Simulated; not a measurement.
# Charge state −1 of V_O (site 1) in Li5SbO5 (C2/m), part 2 of 2

Aim: the structure, spin and electronic states of V_O (site 1) in Li5SbO5 (C2/m) with charge −1. The model is a cell of 88 host atoms with 1 O taken out.

Plane-wave PAW DFT, PBEsol and r2SCAN; relaxation and single points of a defect supercell at fixed charge in a uniform background.

So far: Set-up; Relaxation, PBEsol; Levels and charges at this geometry.

### 3. Levels and charges at this geometry (continued)

Electrostatic potential energy in the bc plane at fractional x = 0.573, through the centre, with atoms of Li and O within 0.45 Å of it. With pseudopotentials it is smooth inside the atoms' cores, unlike the true potential.

Ten even steps from '_' (-32 eV) to '@' (10 eV), each cell a mean:
```
++**++**@@@@@@@@@@%%**--::::==**++==##@@@@@@@@@@%%++--::--
**..__..##@@@@@@@@@@%%**++**##--____--@@@@@@@@@@%%##++++**
++____--%%@@@@@@@@@@@@@@@@@@%%::__..##@@%%%%@@@@@@@@@@@@@@
%%####%%%%****%%@@@@@@@@@@@@@@%%##%%@@##**##@@@@@@@@@@@@@@
@@@@@@@@##++**@@@@@@@@@@@@%%%%@@@@@@@@##**%%@@@@@@@@@@%%%%
%%@@@@@@%%%%@@@@@@@@@@@@**==++%%@@@@@@@@@@@@@@@@@@@@%%####
@@@@##**%%@@@@@@@@@@@@%%**++##@@%%++**@@@@@@@@@@@@@@%%%%%%
@@++____--@@@@@@@@@@@@@@@@@@@@##..__..%%@@@@@@@@@@@@@@@@@@
%%::__..**@@@@@@@@@@@@@@@@@@@@**____++@@@@@@@@@@@@@@@@@@@@
##****%%@@%%##%%@@@@@@@@@@%%######%%@@@@%%##%%@@@@@@%%##**
==**%%@@%%##**##@@@@@@%%**==--==##@@@@@@%%%%@@@@@@%%++----
--**%%@@@@%%%%@@@@@@%%++::::::--**@@@@@@@@@@@@@@%%++::::::
++****##@@@@@@@@@@@@%%==::::--++%%@@@@@@@@@@@@@@%%++::::--
++..__..%%@@@@@@@@@@%%**++==**%%@@@@@@@@@@@@@@@@%%##++++**
==____==@@@@%%@@@@@@@@@@%%%%@@@@@@@@@@@@@@@@@@@@@@@@@@@@@@
%%**##@@%%****%%@@@@@@@@@@@@@@@@@@@@@@%%##%%@@@@@@@@@@@@@@
%%@@@@@@%%****%%@@@@@@@@@@%%@@@@@@@@%%**++##@@@@@@@@@@%%##
##@@@@@@@@%%@@@@@@@@@@%%####%%@@@@@@@@%%%%@@@@@@@@@@##++==
%%@@##**%%@@@@@@@@@@@@%%##%%@@@@**==##@@@@@@@@@@@@@@##++**
%%--____**@@@@@@@@@@@@@@@@@@@@==____--@@@@@@@@@@@@@@@@@@@@
##..__::%%@@@@@@@@@@@@@@@@@@%%--__..##@@@@@@@@@@@@@@@@@@@@
##****%%@@%%##%%@@@@@@@@%%####****%%@@@@####@@@@@@@@%%####
==**%%@@%%##**%%@@@@%%**==----++%%@@@@%%**##@@@@@@%%++----
--**%%@@@@%%%%@@@@@@##--::::::==##@@@@%%%%@@@@@@%%++::::::
```
Columns run along b (10.5 Å; values clipped at the 3rd and 97th percentile), rows up along c (11.6 Å). Atoms in or near the plane, at fractional coordinates: Li at (0.00, 0.25), O at (0.06, 0.41), O at (0.07, 0.16), O at (0.08, 0.91), O at (0.10, 0.66), O at (0.58, 0.16), Li at (0.50, 0.74), O at (0.57, 0.92), O at (0.58, 0.67).

Valence density in the bc plane at fractional x = 0.573, through the centre, with atoms of Li and O within 0.45 Å of it. It is the smooth field of the valence electrons, not physical close to the nuclei.

Ten steps, logarithmic in the rise over the least value, from '0' (0.0 e/Å³) to '9' (5.9 e/Å³), each cell a mean:
```
56765310123577657764211234677
68996310123444589984201233444
79985211233223589863111222224
56643432333212456533421221113
22223532222112222213321110012
11223211100036522332110000022
24665310000035436765310000011
47997420001111369986310011111
58997311123222479974211222113
56653222334323456542122232234
54322342333345654321111223466
64332211123479864310001124688
56664210123578854210000134677
69985210123455542100001233444
79984211122223221000012333234
56642442222111100002333332123
33212442111000000014432221013
32222210000011112332211100256
34665310000011246764200000244
58997310000012479985200111112
68986311122113589963111232223
56653222222234566532222333334
54321332223456653212332233466
64332211123588754332211234688
```
Columns run along b (10.5 Å), rows up along c (11.6 Å). Atoms in or near the plane, at fractional coordinates: Li at (0.00, 0.25), O at (0.06, 0.41), O at (0.07, 0.16), O at (0.08, 0.91), O at (0.10, 0.66), O at (0.58, 0.16), Li at (0.50, 0.74), O at (0.57, 0.92), O at (0.58, 0.67).

### 4. Single point, r2SCAN

r2SCAN on the same structure is run to see how far the result rests on the functional, though not on the errors that semilocal functionals share; the sampling changes too, to one point at (¼, ¼, ¼), so differences hold both changes.

The sampling is now one point at (¼, ¼, ¼).

qm1_M1.r2scan/input.yaml reads:

```yaml
crystal:
  checkpoint: "../qm1_M1.relax.run"
  host: checkpoint
total_charge: -1
basis:
  ecutwfc: 500
  xc_grid: 2
hamiltonian:
  xc: r2scan
kpoints:
  mp_grid: { grid: [1, 1, 1], shift: [0.25, 0.25, 0.25] }
magnetization:
  spin_polarized: true
  initial_magnetization: 1
  spin_locking: { lock_magnetization: hard }
scf:
  occupations: { method: fermi_dirac, width: 0.01 }
  max_iter: 100
output:
  forces: true
  eigenvalues: true
  charged_corrections:
    epsilon: [3.28, 3.42, 3.24]
    static_epsilon: [[14.06, 0.0, 0.71], [0.0, 11.71, 0.0], [0.71, 0.0, 10.3]]
    defect_position: [0.572513, 0.572513, 0.412881]
checkpoint:
  write: "../qm1_M1.r2scan.run"
  compress: false
  write_wavefunctions: false
  write_every: 100000
```

Run with:

```
$ dft run input.yaml --threads 4 --pin off --max-ram 7536MiB --backend cpu --events-out ev --progress --plain --runs-dir out
```

Wall time 1.7 min (4 threads of Arm Neoverse V2, shared host); peak memory 4 GiB; 6.9 min of CPU time.

Under r2SCAN at one point at (¼, ¼, ¼) the largest force component on this structure is 0.24 eV/Å, so it isn't at rest in these settings. Filled and empty levels lie 0.13 eV apart, against 0.08 eV under PBEsol at the same k-points.

The atoms' spheres hold 0.63 of the 1 μB, none over 0.04 μB.

From the caveats of place-levels on the PBEsol run of this state at a 2×2×2 shifted mesh, each cut to its opening words:

- charge −1 (1 μB): it parts from the run at its places by a charge that spreads by about 3.3 Å along one vector (1.3 Å or more is wide), by its potential at epsilon [3.28, 3.42, [...]
- charge −1 (1 μB): a band-filling correction moves a carrier to the host's band edge, which changes its energy by -0.605 eV
- charge −1 (1 μB): its sublattices stand up to 0.0418 Å off the host's, which by the two runs' forces adds about +0.01 eV to its energy against the host's, and moves the band [...]
- charge −1 (1 μB): its displacements don't fall off away from the defect: farther atoms stand 0.066 Å off the host's places
- charge −1 (1 μB): its moments are held at its close (magnetization.spin_locking), by a field of 0.208 eV a Bohr magneton, and its energy and levels are of the state that this [...]

### 5. Outcome

| Property | Result |
| --- | --- |
| charge | −1 |
| total moment | 1.00 μB, locked in the input |
| energy gained in the first finished relaxation of this state as set up | 2.28 eV, from the randomly displaced start |
| largest displacement from the ideal sites (PBEsol) | 0.33 Å |
| atoms nearest to the centre (PBEsol) | Sb 1.77, Li 2.04, Li 2.17, Li 2.18, Li 2.25, Li 2.30 Å |
| states at the filling edge | highest filled above lowest empty |

In words: At charge −1 the cell relaxes by 2.28 eV from its start (a figure that depends in part on that start) in its first finished relaxation; after the last one (PBEsol) atoms stand up to 0.33 Å from the ideal sites. place-levels (PBEsol) holds charge −1 at 1 μB, and puts (0/−1) at 3.13 eV (with band filling) above the valence top, with a gap of 3.13 eV. The energy fell by 2.278 eV from the randomly displaced start; against the sites as typed, O41 ends farthest off, by 0.33 Å, once the mean shift is taken out. Under PBEsol at a 2×2×2 shifted mesh the largest force component on this structure is 0.11 eV/Å, so it isn't at rest in these settings. Against a neutral run at the same places, place-levels reads the difference in charge as wide (3.33 Å where it is widest against the cell, wide from 1.28 Å); the carrier so read can be that of either run. Under PBEsol at a 2×2×2 shifted mesh, the highest filled level lies above the lowest empty one, over k-points or spin channels, under a smearing of 0.01 eV. Under PBEsol at a 2×2×2 shifted mesh, the place-levels run that reads this state adds a band-filling term of -0.61 eV, which it does where it finds carriers beyond a band edge of the host. Under PBEsol the spin or a carrier reads as spread out; as far as it is, those hyperfine couplings shrink as the cell grows and aren't those of a centre alone. Under r2SCAN at one point at (¼, ¼, ¼), the place-levels run that reads this state adds a band-filling term of -0.34 eV, which it does where it finds carriers beyond a band edge of the host. What this leaves open: the images are only 8.1 Å apart; PBEsol makes the gap too small and tends to spread out bound carriers; spin–orbit coupling, which can matter with heavy atoms, is left out; force components of up to 0.11 eV/Å remain in a run at the final settings.

[Logs are printed without paths, hosts, clocks, repeated set-up lines and the standing remarks that a program may print on its own settings, such as how far it seeks lower states.]

[Hosts, paths, dates, database ids (printed as entryN), source tags and the programs' standing remarks are cut or masked in the printed files.]

[A defect's name tells the site on which it was built; relaxed atoms can leave that site.]

[For some hosts the program warned that the k-mesh of the response run may be too coarse for force constants and the static dielectric constant; such warnings are not shown here.]
